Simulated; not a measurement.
# Deformation potentials of GeSb2Te4 (R3m) by GW, part 2 of 3

Aim: how the gap of GeSb2Te4 (R3m) follows strain, by a semilocal functional, a hybrid and G0W0.

A semilocal functional, HSE06 and G0W0, plane waves, PAW. Known limits of the many-body steps: not at the basis limit; model gap, bands may invert with spin-orbit coupling; mesh may overstate the screening; no spin-orbit coupling.

So far. Step 11 (Hydrostatic -1.0 %: PBE): The gap is indirect, with the least direct gap 0.04 eV higher. Step 12 (Hydrostatic -1.0 %: G0W0): The gap on the mesh goes from 0.30 eV to 0.34 eV, a correction of +0.04 eV. Between the two edge states, bare exchange in place of the xc potential would open the gap by 1.89 eV, and correlation takes back 1.85 eV. The start differs from the 0.27 eV found before because this mesh misses an edge.

**13. Hydrostatic -1.0 %: HSE06**

This step: DFT, HSE06, plane waves, PAW; PAW set soft_1.

The input, input.yaml:

```yaml
crystal:
  lattice:
    - [2.1331827799, 1.2315936522, 13.7581105911]
    - [-2.1331827799, 1.2315936522, 13.7581105911]
    - [0.0, -2.4631873044, 13.7581105911]
  atoms:
    - { symbol: Ge, position: [0.5705565422, 0.5705565422, 0.5705565422] }
    - { symbol: Sb, position: [0.4274705716, 0.4274705716, 0.4274705716] }
    - { symbol: Sb, position: [0.99714809, 0.99714809, 0.99714809] }
    - { symbol: Te, position: [0.8696388707, 0.8696388707, 0.8696388707] }
    - { symbol: Te, position: [0.1356618745, 0.1356618745, 0.1356618745] }
    - { symbol: Te, position: [0.7113975075, 0.7113975075, 0.7113975075] }
    - { symbol: Te, position: [0.2881255435, 0.2881255435, 0.2881255435] }
kpoints:
  mp_grid: { grid: [4, 4, 4] }
  band_path:
    path:
      - [0.0, 0.0, 0.0]
      - [0.5, 0.5, 0.5]
      - [0.82799106, 0.17200894, 0.5]
      - [0.5, -0.17200894, 0.17200894]
      - [0.5, 0.0, 0.0]
      - [0.33600447, -0.33600447, 0.0]
      - [0.66399553, 0.0, 0.33600447]
      - [0.5, 0.0, 0.5]
      - [0.1, 0.0, 0.0]
      - [0.532799106, 0.467200894, 0.5]
      - [0.033600447, -0.033600447, 0.0]
    npoints: 1
hamiltonian:
  xc: hse06
  pseudopotentials: { kind: paw, paw: { folder: soft_1 } }
scf:
  occupations: { method: fixed }
  n_extra_bands: 6
output:
  eigenvalues: true
```

Started as:

```bash
dft run input.yaml --threads 2 --pin off --max-ram 92160MiB --backend cuda --events-out ev --progress --plain --runs-dir out --devices 1 --max-vram 13GiB
```

It took 82 s on 1 × NVIDIA H100 80GB HBM3 (shared by 6 runs) with 2 threads of AMD EPYC 7R13 (Zen 3), shared host; peak memory 2.2 GiB.

This step gave:

```yaml
gap: 0.3325 eV
valence_top_at: T
conduction_bottom_at: k = (0.533, 0.467, 0.500)
least_direct_gap: 0.3559 eV
```

The gap stands +0.06 eV against PBE, and the valence top moves to (0.500, 0.500, 0.500).

**14. Uniaxial along z +3.0 %: relaxing the ions**

This step: DFT, PBE, plane waves, PAW; PAW set soft_1.

The cell differs from the one that the last finished run ended in (a 13.977 → 14.529 Å, b 13.977 → 14.529 Å, c 13.977 → 14.529 Å, α 17.6 → 17.1°, β 17.6 → 17.1°, γ 17.6 → 17.1°).

The input, input.yaml:

```yaml
crystal:
  lattice:
    - [2.1547300807, 1.2440339921, 14.3139938474]
    - [-2.1547300807, 1.2440339921, 14.3139938474]
    - [0.0, -2.4880679842, 14.3139938474]
  atoms:
    - { symbol: Ge, position: [0.5706578119, 0.5706578119, 0.5706578119] }
    - { symbol: Sb, position: [0.4267295245, 0.4267295245, 0.4267295245] }
    - { symbol: Sb, position: [0.9974625179, 0.9974625179, 0.9974625179] }
    - { symbol: Te, position: [0.8703990203, 0.8703990203, 0.8703990203] }
    - { symbol: Te, position: [0.134247346, 0.134247346, 0.134247346] }
    - { symbol: Te, position: [0.7112635211, 0.7112635211, 0.7112635211] }
    - { symbol: Te, position: [0.2892392584, 0.2892392584, 0.2892392584] }
kpoints:
  mp_grid: { grid: [6, 6, 6] }
hamiltonian:
  xc: pbe
  pseudopotentials: { kind: paw, paw: { folder: soft_1 } }
scf:
  occupations: { method: fermi_dirac, width: 0.02 }
relax:
  f_tol: 0.01
output:
  write_density: true
  write_potential: true
  elf: true
  volumetric_format: npy
```

Wall time 22 s (1 × NVIDIA H100 80GB HBM3 (shared by 6 runs) with 2 threads); peak memory 1.2 GiB.

Step by step:

```
step  energy less that of the first step (eV)  largest force component (eV/Å)
   1                                   0.0000                          0.3066
   2                                  -0.0201                          0.2395
   3                                  -0.0281                          0.0306
   4                                  -0.0285                          0.0148
   5                                  -0.0286                          0.0058
```

The run keeps the 6 symmetry operations that it works with, so distortions that break them were not tested.

The atoms that moved most (Å):

```
atom     dx     dy      dz  length
 Te5  0.000  0.000  -0.132   0.132
 Te4  0.000  0.000   0.109   0.109
 Sb2  0.000  0.000  -0.086   0.086
 Ge1  0.000  0.000   0.066   0.066
 Te7  0.000  0.000   0.060   0.060
 Te6  0.000  0.000  -0.029   0.029
 Sb3  0.000  0.000   0.011   0.011
```

**15. Uniaxial along z +3.0 %: PBE**

The input, input.yaml:

```yaml
crystal:
  lattice:
    - [2.1547300807, 1.2440339921, 14.3139938474]
    - [-2.1547300807, 1.2440339921, 14.3139938474]
    - [0.0, -2.4880679842, 14.3139938474]
  atoms:
    - { symbol: Ge, position: [0.5722051113, 0.5722051113, 0.5722051113] }
    - { symbol: Sb, position: [0.4247371248, 0.4247371248, 0.4247371248] }
    - { symbol: Sb, position: [0.997714139, 0.997714139, 0.997714139] }
    - { symbol: Te, position: [0.8729391412, 0.8729391412, 0.8729391412] }
    - { symbol: Te, position: [0.1311842555, 0.1311842555, 0.1311842555] }
    - { symbol: Te, position: [0.7105859715, 0.7105859715, 0.7105859715] }
    - { symbol: Te, position: [0.2906332567, 0.2906332567, 0.2906332567] }
kpoints:
  mp_grid: { grid: [6, 6, 6] }
  band_path:
    path:
      - [0.0, 0.0, 0.0]
      - [0.5, 0.5, 0.5]
      - [0.82799106, 0.17200894, 0.5]
      - [0.5, -0.17200894, 0.17200894]
      - [0.5, 0.0, 0.0]
      - [0.33600447, -0.33600447, 0.0]
      - [0.66399553, 0.0, 0.33600447]
      - [0.5, 0.0, 0.5]
      - [0.1, 0.0, 0.0]
      - [0.532799106, 0.467200894, 0.5]
      - [0.033600447, -0.033600447, 0.0]
    npoints: 1
hamiltonian:
  xc: pbe
  pseudopotentials: { kind: paw, paw: { folder: soft_1 } }
scf:
  occupations: { method: fermi_dirac, width: 0.02 }
  n_extra_bands: 6
output:
  eigenvalues: true
  forces: true
  stress: true
```

Wall time 11 s (1 × NVIDIA H100 80GB HBM3 (shared by 6 runs) with 2 threads); peak memory 1 GiB; 11 s of CPU time.

Numbers from this step:

```yaml
pressure: -0.3284 GPa
gap: 0.3096 eV
valence_top_at: k = (0.100, 0.000, 0.000)
conduction_bottom_at: T
least_direct_gap: 0.3724 eV
```

The gap is indirect, with the least direct gap 0.06 eV higher.

**16. Uniaxial along z +3.0 %: G0W0**

This step: G0W0 on PBE, plane waves, PAW; PAW set soft_1.

input.yaml, the sections that differ from step 15:

```yaml
kpoints:
  mp_grid: { grid: [4, 4, 4] }
scf:
  occupations: { method: fixed }
gw:
  n_empty_bands: 840
  ecut_chi: 140
  qp_bands: [v2, c2]
  qp_kpoints: band_edges
  screening: { model: contour_deformation }
# crystal, hamiltonian: as in step 15
# output: removed
```

Run time: 3.4 min. Hardware: 1 × NVIDIA H100 80GB HBM3 (shared by 6 runs) with 2 threads; peak memory 3.9 GiB; 5.2 min of CPU time.

Numbers from this step:

| Property | Result |
| --- | --- |
| bands summed | 894 |
| RPA ε∞ on this mesh (eigenvalues) | 32.58, 34.50, 34.50 |
| plane waves in the screening matrix | 831 |
| G0W0 gap on the mesh | 0.4036 eV |
| k of the valence top | -0.5, -0.5, -0.5 |
| k of the conduction bottom | -0.5, -0.5, -0.5 |
| starting gap on the mesh | 0.3771 eV |
| least direct G0W0 gap on the computed points | 0.4036 eV |

The gap on the mesh goes from 0.38 eV to 0.40 eV, a correction of +0.03 eV. Between the two edge states, bare exchange in place of the xc potential would open the gap by 1.66 eV, and correlation takes back 1.63 eV. The start differs from the 0.31 eV found before because this mesh misses an edge.

**17. Uniaxial along z +3.0 %: HSE06**

This step: DFT, HSE06, plane waves, PAW; PAW set soft_1.

input.yaml: that of step 16 with these lines changed.

```diff
@@ -15,4 +15,18 @@
   mp_grid: { grid: [4, 4, 4] }
+  band_path:
+    path:
+      - [0.0, 0.0, 0.0]
+      - [0.5, 0.5, 0.5]
+      - [0.82799106, 0.17200894, 0.5]
+      - [0.5, -0.17200894, 0.17200894]
+      - [0.5, 0.0, 0.0]
+      - [0.33600447, -0.33600447, 0.0]
+      - [0.66399553, 0.0, 0.33600447]
+      - [0.5, 0.0, 0.5]
+      - [0.1, 0.0, 0.0]
+      - [0.532799106, 0.467200894, 0.5]
+      - [0.033600447, -0.033600447, 0.0]
+    npoints: 1
 hamiltonian:
-  xc: pbe
+  xc: hse06
   pseudopotentials: { kind: paw, paw: { folder: soft_1 } }
@@ -20,7 +34,4 @@
   occupations: { method: fixed }
-gw:
-  n_empty_bands: 840
-  ecut_chi: 140
-  qp_bands: [v2, c2]
-  qp_kpoints: band_edges
-  screening: { model: contour_deformation }
+  n_extra_bands: 6
+output:
+  eigenvalues: true
```

Run time: 90 s. Hardware: 1 × NVIDIA H100 80GB HBM3 (shared by 6 runs) with 2 threads; peak memory 2.2 GiB.

This step gave:

```
gap                  : 0.4726 eV
valence top at       : T
conduction bottom at : T
least direct gap     : 0.4726 eV
```

The gap stands +0.16 eV against PBE, and the valence top moves to (0.500, 0.500, 0.500).

**18. Biaxial in xy -0.5 %: relaxing the ions**

This step: DFT, PBE, plane waves, PAW; PAW set soft_1.

The cell differs from the one that the last finished run ended in (a 14.529 → 14.116 Å, b 14.529 → 14.116 Å, c 14.529 → 14.116 Å, α 17.1 → 17.5°, β 17.1 → 17.5°, γ 17.1 → 17.5°).

The input, input.yaml:

```yaml
crystal:
  lattice:
    - [2.1439564303, 1.2378138222, 13.8970814052]
    - [-2.1439564303, 1.2378138222, 13.8970814052]
    - [0.0, -2.4756276443, 13.8970814052]
  atoms:
    - { symbol: Ge, position: [0.5706578119, 0.5706578119, 0.5706578119] }
    - { symbol: Sb, position: [0.4267295245, 0.4267295245, 0.4267295245] }
    - { symbol: Sb, position: [0.9974625179, 0.9974625179, 0.9974625179] }
    - { symbol: Te, position: [0.8703990203, 0.8703990203, 0.8703990203] }
    - { symbol: Te, position: [0.134247346, 0.134247346, 0.134247346] }
    - { symbol: Te, position: [0.7112635211, 0.7112635211, 0.7112635211] }
    - { symbol: Te, position: [0.2892392584, 0.2892392584, 0.2892392584] }
kpoints:
  mp_grid: { grid: [6, 6, 6] }
hamiltonian:
  xc: pbe
  pseudopotentials: { kind: paw, paw: { folder: soft_1 } }
scf:
  occupations: { method: fermi_dirac, width: 0.02 }
relax:
  f_tol: 0.01
output:
  write_density: true
  write_potential: true
  elf: true
  volumetric_format: npy
```

The job ended after 14 s (1 × NVIDIA H100 80GB HBM3 (shared by 6 runs) with 2 threads; peak memory 1.2 GiB; 21 s of CPU time).

Relaxation path:

```
step  energy less that of the first step (eV)  largest force component (eV/Å)
   1                                   0.0000                          0.0527
   2                                  -0.0004                          0.0386
   3                                  -0.0007                          0.0090
```

The run keeps the 6 symmetry operations that it works with, so distortions that break them were not tested.

The atoms that moved most (Å):

```
atom     dx     dy      dz  length
 Te5  0.000  0.000   0.014   0.014
 Te7  0.000  0.000  -0.012   0.012
 Te4  0.000  0.000  -0.006   0.006
 Sb2  0.000  0.000   0.006   0.006
```

**19. Biaxial in xy -0.5 %: PBE**

The input, input.yaml:

```yaml
crystal:
  lattice:
    - [2.1439564303, 1.2378138222, 13.8970814052]
    - [-2.1439564303, 1.2378138222, 13.8970814052]
    - [0.0, -2.4756276443, 13.8970814052]
  atoms:
    - { symbol: Ge, position: [0.5707270915, 0.5707270915, 0.5707270915] }
    - { symbol: Sb, position: [0.4268692356, 0.4268692356, 0.4268692356] }
    - { symbol: Sb, position: [0.9973515323, 0.9973515323, 0.9973515323] }
    - { symbol: Te, position: [0.8702507872, 0.8702507872, 0.8702507872] }
    - { symbol: Te, position: [0.1345721226, 0.1345721226, 0.1345721226] }
    - { symbol: Te, position: [0.7112882538, 0.7112882538, 0.7112882538] }
    - { symbol: Te, position: [0.2889399772, 0.2889399772, 0.2889399772] }
kpoints:
  mp_grid: { grid: [6, 6, 6] }
  band_path:
    path:
      - [0.0, 0.0, 0.0]
      - [0.5, 0.5, 0.5]
      - [0.82799106, 0.17200894, 0.5]
      - [0.5, -0.17200894, 0.17200894]
      - [0.5, 0.0, 0.0]
      - [0.33600447, -0.33600447, 0.0]
      - [0.66399553, 0.0, 0.33600447]
      - [0.5, 0.0, 0.5]
      - [0.1, 0.0, 0.0]
      - [0.532799106, 0.467200894, 0.5]
      - [0.033600447, -0.033600447, 0.0]
    npoints: 1
hamiltonian:
  xc: pbe
  pseudopotentials: { kind: paw, paw: { folder: soft_1 } }
scf:
  occupations: { method: fermi_dirac, width: 0.02 }
  n_extra_bands: 6
output:
  eigenvalues: true
  forces: true
  stress: true
```

Run time: 7.7 s. Hardware: 1 × NVIDIA H100 80GB HBM3 (shared by 6 runs) with 2 threads; peak memory 1 GiB.

This step gave:

```yaml
pressure: 0.4977 GPa
gap: 0.2927 eV
valence_top_at: k = (0.100, 0.000, 0.000)
conduction_bottom_at: k = (0.533, 0.467, 0.500)
least_direct_gap: 0.3171 eV
```

The gap is indirect, with the least direct gap 0.02 eV higher.

**20. Biaxial in xy -0.5 %: G0W0**

This step: G0W0 on PBE, plane waves, PAW; PAW set soft_1.

input.yaml, the sections that differ from step 19:

```yaml
kpoints:
  mp_grid: { grid: [4, 4, 4] }
scf:
  occupations: { method: fixed }
gw:
  n_empty_bands: 840
  ecut_chi: 140
  qp_bands: [v2, c2]
  qp_kpoints: band_edges
  screening: { model: contour_deformation }
# crystal, hamiltonian: as in step 19
# output: removed
```

Wall time 2.9 min (1 × NVIDIA H100 80GB HBM3 (shared by 6 runs) with 2 threads); peak memory 3.7 GiB; 4.5 min of CPU time.

This step gave:

```yaml
bands_summed: 894
rpa_eps_infinity_on_this_mesh_eigenvalues: 43.28, 44.37, 44.37
plane_waves_in_the_screening_matrix: 801
g0w0_gap_on_the_mesh: 0.4003 eV
k_of_the_valence_top: -0.5, -0.5, -0.5
k_of_the_conduction_bottom: 0, -0.5, -0.5
starting_gap_on_the_mesh: 0.3423 eV
least_direct_g0w0_gap_on_the_computed_points: 0.4317 eV
```

The gap on the mesh goes from 0.34 eV to 0.40 eV, a correction of +0.06 eV. Between the two edge states, bare exchange in place of the xc potential would open the gap by 1.99 eV, and correlation takes back 1.93 eV. The start differs from the 0.29 eV found before because this mesh misses an edge.

**21. Biaxial in xy -0.5 %: HSE06**

This step: DFT, HSE06, plane waves, PAW; PAW set soft_1.

input.yaml: that of step 20 with these lines changed.

```diff
@@ -15,4 +15,18 @@
   mp_grid: { grid: [4, 4, 4] }
+  band_path:
+    path:
+      - [0.0, 0.0, 0.0]
+      - [0.5, 0.5, 0.5]
+      - [0.82799106, 0.17200894, 0.5]
+      - [0.5, -0.17200894, 0.17200894]
+      - [0.5, 0.0, 0.0]
+      - [0.33600447, -0.33600447, 0.0]
+      - [0.66399553, 0.0, 0.33600447]
+      - [0.5, 0.0, 0.5]
+      - [0.1, 0.0, 0.0]
+      - [0.532799106, 0.467200894, 0.5]
+      - [0.033600447, -0.033600447, 0.0]
+    npoints: 1
 hamiltonian:
-  xc: pbe
+  xc: hse06
   pseudopotentials: { kind: paw, paw: { folder: soft_1 } }
@@ -20,7 +34,4 @@
   occupations: { method: fixed }
-gw:
-  n_empty_bands: 840
-  ecut_chi: 140
-  qp_bands: [v2, c2]
-  qp_kpoints: band_edges
-  screening: { model: contour_deformation }
+  n_extra_bands: 6
+output:
+  eigenvalues: true
```

Run time: 79 s. Hardware: 1 × NVIDIA H100 80GB HBM3 (shared by 6 runs) with 2 threads; peak memory 2.2 GiB.

This step gave:

```yaml
gap: 0.3882 eV
valence_top_at: T
conduction_bottom_at: k = (0.533, 0.467, 0.500)
least_direct_gap: 0.4371 eV
```

The gap stands +0.10 eV against PBE, and the valence top moves to (0.500, 0.500, 0.500).

**22. Uniaxial along x -1.0 %: relaxing the ions**

This step: DFT, PBE, plane waves, PAW; PAW set soft_1.

The input, input.yaml:

```yaml
crystal:
  lattice:
    - [2.1331827799, 1.2440339921, 13.8970814052]
    - [-2.1331827799, 1.2440339921, 13.8970814052]
    - [0.0, -2.4880679842, 13.8970814052]
  atoms:
    - { symbol: Ge, position: [0.5706578119, 0.5706578119, 0.5706578119] }
    - { symbol: Sb, position: [0.4267295245, 0.4267295245, 0.4267295245] }
    - { symbol: Sb, position: [0.9974625179, 0.9974625179, 0.9974625179] }
    - { symbol: Te, position: [0.8703990203, 0.8703990203, 0.8703990203] }
    - { symbol: Te, position: [0.134247346, 0.134247346, 0.134247346] }
    - { symbol: Te, position: [0.7112635211, 0.7112635211, 0.7112635211] }
    - { symbol: Te, position: [0.2892392584, 0.2892392584, 0.2892392584] }
kpoints:
  mp_grid: { grid: [6, 6, 6] }
hamiltonian:
  xc: pbe
  pseudopotentials: { kind: paw, paw: { folder: soft_1 } }
scf:
  occupations: { method: fermi_dirac, width: 0.02 }
relax:
  f_tol: 0.01
output:
  write_density: true
  write_potential: true
  elf: true
  volumetric_format: npy
```

Wall time 32 s (1 × NVIDIA H100 80GB HBM3 (shared by 6 runs) with 2 threads); peak memory 1.4 GiB.

The steps of the relaxation:

```
step  energy less that of the first step (eV)  largest force component (eV/Å)
   1                                   0.0000                          0.0528
   2                                  -0.0007                          0.0391
   3                                  -0.0010                          0.0092
```

The run keeps the 2 symmetry operations that it works with, so distortions that break them were not tested.

The atoms that moved most (Å):

```
atom     dx      dy      dz  length
 Te5  0.000   0.017   0.014   0.022
 Te7  0.000  -0.009  -0.012   0.015
 Sb2  0.000   0.012   0.006   0.013
 Te4  0.000  -0.012  -0.006   0.013
 Ge1  0.000  -0.009   0.003   0.009
 Sb3  0.000  -0.003  -0.005   0.006
```

(Part 2 of 3 ends here.)

[Paths, hosts, dates, memory and timing lines, banners, echoed tables and standing remarks are left out of the program output.]

[Logs are printed without paths, hosts, clocks, repeated set-up lines and the standing remarks that a program may print on its own settings, such as how far it seeks lower states.]

[Runs of the session that timed out or met a known fault of the program may be left out.]

[Cells called generated may have been cut or substituted from an entry of the Crystallography Open Database or the Materials Project.]

[Hosts, paths, dates, database ids (printed as entryN), source tags and the programs' standing remarks are cut or masked in the printed files.]
